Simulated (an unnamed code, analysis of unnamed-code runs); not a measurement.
# Li vacancy with H in LiTaO3: local vibrational mode against experiment, part 2 of 2

How near does this set-up come to the measured local vibrational mode? Subject: Li vacancy with H in LiTaO3. Set-up: LDA, 80-site cell, LDA lattice, 420 eV, k: the single point 1/4 1/4 1/4. The model is a cell of 80 host atoms with 1 Li taken out and 1 H put in. The frequencies come from force constants among the defect atom and its neighbours, with the masses of the isotopes named. A local or semilocal functional is the cheapest first rung.

unnamed code; LDA, 80-site cell, LDA lattice, 420 eV, k: the single point 1/4 1/4 1/4.

So far: Set-up; Relaxation, charge 0.

**2. Relaxation, charge 0 (continued)**

Level of this step: plane-wave PAW DFT, LDA; relaxation of all atoms of a defect supercell (unnamed code).

The steps of the relaxation:

| step | energy less that of the first step (eV) | largest force component (eV/Å) |
| --- | --- | --- |
| 1 | 0.0000 | 3.5491 |
| 2 | -1.0025 | 0.7580 |
| 3 | -1.0804 | 0.4459 |
| 4 | -1.1174 | 0.2463 |
| 5 | -1.1320 | 0.1614 |
| 6 | -1.1366 | 0.0623 |
| 7 | -1.1381 | 0.0305 |
| 8 | -1.1384 | 0.0219 |
| 9 | -1.1387 | 0.0067 |
| 10 | -1.1387 | 0.0068 |

The atoms that moved most (Å, from the sites as typed, ahead of the random displacement, the mean shift of all atoms taken out):

| atom | dx | dy | dz | length |
| --- | --- | --- | --- | --- |
| H80 | 0.143 | 0.135 | 0.232 | 0.305 |
| Ta63 | 0.060 | -0.114 | 0.066 | 0.144 |
| O37 | 0.069 | 0.079 | 0.007 | 0.105 |
| Li62 | -0.012 | 0.003 | 0.090 | 0.091 |
| Li1 | -0.016 | -0.083 | 0.011 | 0.086 |
| O68 | 0.027 | 0.023 | -0.065 | 0.074 |
| O35 | 0.056 | 0.039 | 0.028 | 0.074 |
| Ta34 | -0.038 | 0.023 | -0.050 | 0.067 |

The atoms nearest to the centre after the run:

| atom | distance (Å) |
| --- | --- |
| H80 | 0.968 |
| O37 | 1.887 |
| O56 | 2.029 |
| O65 | 2.043 |
| O60 | 2.340 |
| O39 | 2.343 |
| O68 | 2.348 |
| Ta64 | 2.963 |
| Ta72 | 2.972 |
| Ta54 | 2.977 |

Neighbours of the added atoms: H80: O37 0.99, O56 2.38, O65 2.48 Å.

Numbers from this step:

* free energy: -184714.0301 eV

The relaxation ends 14 meV an atom lower than the displaced start, with a largest force component of 0.0068 eV/Å.

**3. Local vibrational modes**

A local mode lives on the defect and the atoms next to it, so only the sites listed in the input are displaced, which costs far fewer SCF runs than the whole cell would.

This step: plane-wave PAW DFT, LDA; finite-displacement force constants among the atoms nearest to a defect, the others at rest.

modes/input.yaml

```yaml
crystal:
  lattice:
    - [5.07347771, 2.92917369, 9.10575845]
    - [-5.07347771, 2.92917369, 9.10575845]
    - [0.0, -5.85834748, 9.10575842]
  atoms:
    - { symbol: Li, position: [0.35209986, 0.355685116, 0.368049615] }
    - { symbol: Li, position: [0.112066485, 0.106753556, 0.104210088] }
[... 31 atom lines left out ...]
    - { symbol: Ta, position: [0.245892719, 0.753779146, 0.745858731] }
[... 2 atom lines left out ...]
    - { symbol: O, position: [0.454859488, 0.63604061, 0.80600609] }
[... 1 atom line left out ...]
    - { symbol: O, position: [0.381553063, 0.695783292, 0.563543588] }
[... 14 atom lines left out ...]
    - { symbol: Ta, position: [0.746726696, 0.25451226, 0.748013381] }
[... 1 atom line left out ...]
    - { symbol: O, position: [0.817488803, 0.438324595, 0.64317389] }
[... 3 atom lines left out ...]
    - { symbol: O, position: [0.561049923, 0.383384807, 0.695854527] }
[... 3 atom lines left out ...]
    - { symbol: Ta, position: [0.746781783, 0.746672805, 0.256130569] }
    - { symbol: O, position: [0.639958161, 0.820517448, 0.437890034] }
[... 1 atom line left out ...]
    - { symbol: O, position: [0.942602701, 0.637790841, 0.315242768] }
    - { symbol: O, position: [0.694903395, 0.561248452, 0.382804491] }
[... 3 atom lines left out ...]
    - { symbol: Ta, position: [0.500298048, 0.500754398, 0.50135323] }
[... 7 atom lines left out ...]
    - { symbol: H, position: [0.552646309, 0.625909112, 0.710102936] }
basis:
  ecutwfc: 420
  xc_grid: 2
hamiltonian:
  xc: lda
kpoints:
  mp_grid: { grid: [1, 1, 1], shift: [0.25, 0.25, 0.25] }
scf:
  occupations: { method: fermi_dirac, width: 0.01 }
  max_iter: 120
output: {}
checkpoint:
  read: "../relax.run"
phonons:
  supercell: [1, 1, 1]
  displaced_sites: [36, 55, 62, 64, 79]
```

The run is started by

```console
dft run input.yaml --threads 2 --pin off --max-ram 3768MiB --backend cpu --events-out ev --progress --plain --runs-dir out
```

Numbers of over 12 decimals in the logs are rounded to 6 here.

The log of the run:

```text
[...]
Crystal: 80 atoms, lattice volume = 811.929 Å³
Basis set: ecut = 420 eV, 15781 PW (Γ), exchange–correlation on 150×150×150 points (8 copies of the dense FFT grid, shifted against one another)
Bands: 351, of which v1, the nominal top of the filled ones, is band 271 counted from 1 (270 counted from 0)
Symmetry: 1 space group operations
k-points: 1
[...]
SCF iter   4: F=-184714.030110 eV  HF=-184714.030110 eV  |F-HF|=8.73e-11  |Δ(HF+E_count)|=  8.73e-11  Δρ=4.11e-8  dr2=1.28e-11  ethr=1.00e-12  ⟨swp⟩=4.0  Hψ=1154  notcnv=0
SCF 1 converged in 4 iterations: F = -184714.030110 eV  dr2 = 1.28e-11
[...]
SCF 2 converged in 9 iterations: F = -184714.030035 eV  dr2 = 1.76e-12
[...]
SCF 3 converged in 4 iterations: F = -184714.030037 eV  dr2 = 2.47e-12
[...]
symmetry images taken by strict's conditions (phonons.symmetry_images: auto; settled by no image being taken that strict refuses)
  force constants formed among 5 of 80 sites (O 36, O 55, Ta 62, O 64, H 79); the other 75 at rest. The modes move the named sites alone.
  the frequencies, the zero-point energy and the sums are of the block with the acoustic sum rule laid on its rows. Row sums over every site: 1.6e-4 eV/Å² at the most
  transpose residual: 4.3e-4 eV/Å²
  largest component of a force at the reference: 3.3e-3 eV/Å on a named site, 6.8e-3 eV/Å on a site at rest
  frequencies among the named sites at Γ of the cell (cm⁻¹): 190.81 217.07 226.86 247.30 293.31 300.46 348.92 375.11 380.39 524.73 536.47 728.82 734.05 924.32 3466.62
  unstable modes among the named sites: 0
  frequencies as built, with no sum rule (cm⁻¹): 190.81 217.07 226.86 247.30 293.31 300.46 348.92 375.10 380.39 524.72 536.46 728.82 734.05 924.30 3466.62
  zero-point energy: 0.588629 eV/cell   skipped modes (ω ≤ 0): 0
  not written: the harmonic force-constant file, the file of eigenvectors (these modes' are written with the force constants), the density of states and the dispersion, which are of every site
[key lines of the parts left out:]
SCF converged after 4 iterations
Free energy (F): -184714.030110 eV
Fermi energy:    9.758126 eV
```

It took 9.2 min on 2 threads of Intel Xeon Platinum 8559C (Emerald Rapids), shared host; peak memory 1.8 GiB.

Read from the output:

| Quantity | Value |
| --- | --- |
| free energy | -184714.0301 eV |

The modes with the largest weight on the probed atoms (the light atom of a pair), for the masses of each isotope. Modes of the displaced atoms (local only where they lie over the host's phonons):

| isotopes | mode (cm⁻¹) | share of the defect atoms |
| --- | --- | --- |
| H | 3467 | 0.942 |
| H | 924.4 | 0.911 |
| H | 536.5 | 0.608 |
| D | 2523 | 0.888 |
| D | 693.3 | 0.633 |
| D | 414.8 | 0.548 |

**4. Results**

- distance from the defect atom to its nearest neighbour: 0.988 Å
- O-H stretch, 1H: 3467 cm⁻¹
- time of the whole chain: 12 min on 2 threads

O-H stretch, 1H: computed 3467 cm⁻¹, measured 3475 cm⁻¹; 8 cm⁻¹ (0 %) below the measurement. The computed value is harmonic, while the measured line is the anharmonic fundamental, which for X–H stretches usually lies a few per cent lower. Only the named neighbours move, so modes near the host's band are approximate.

[Logs are printed without paths, hosts, clocks, repeated set-up lines and the standing remarks that a program may print on its own settings, such as how far it seeks lower states.]

[Hosts, paths, dates, database ids (printed as entryN), source tags and the programs' standing remarks are cut or masked in the printed files.]

[For some hosts the program warned that the k-mesh of the response run may be too coarse for force constants and the static dielectric constant; such warnings are not shown here.]
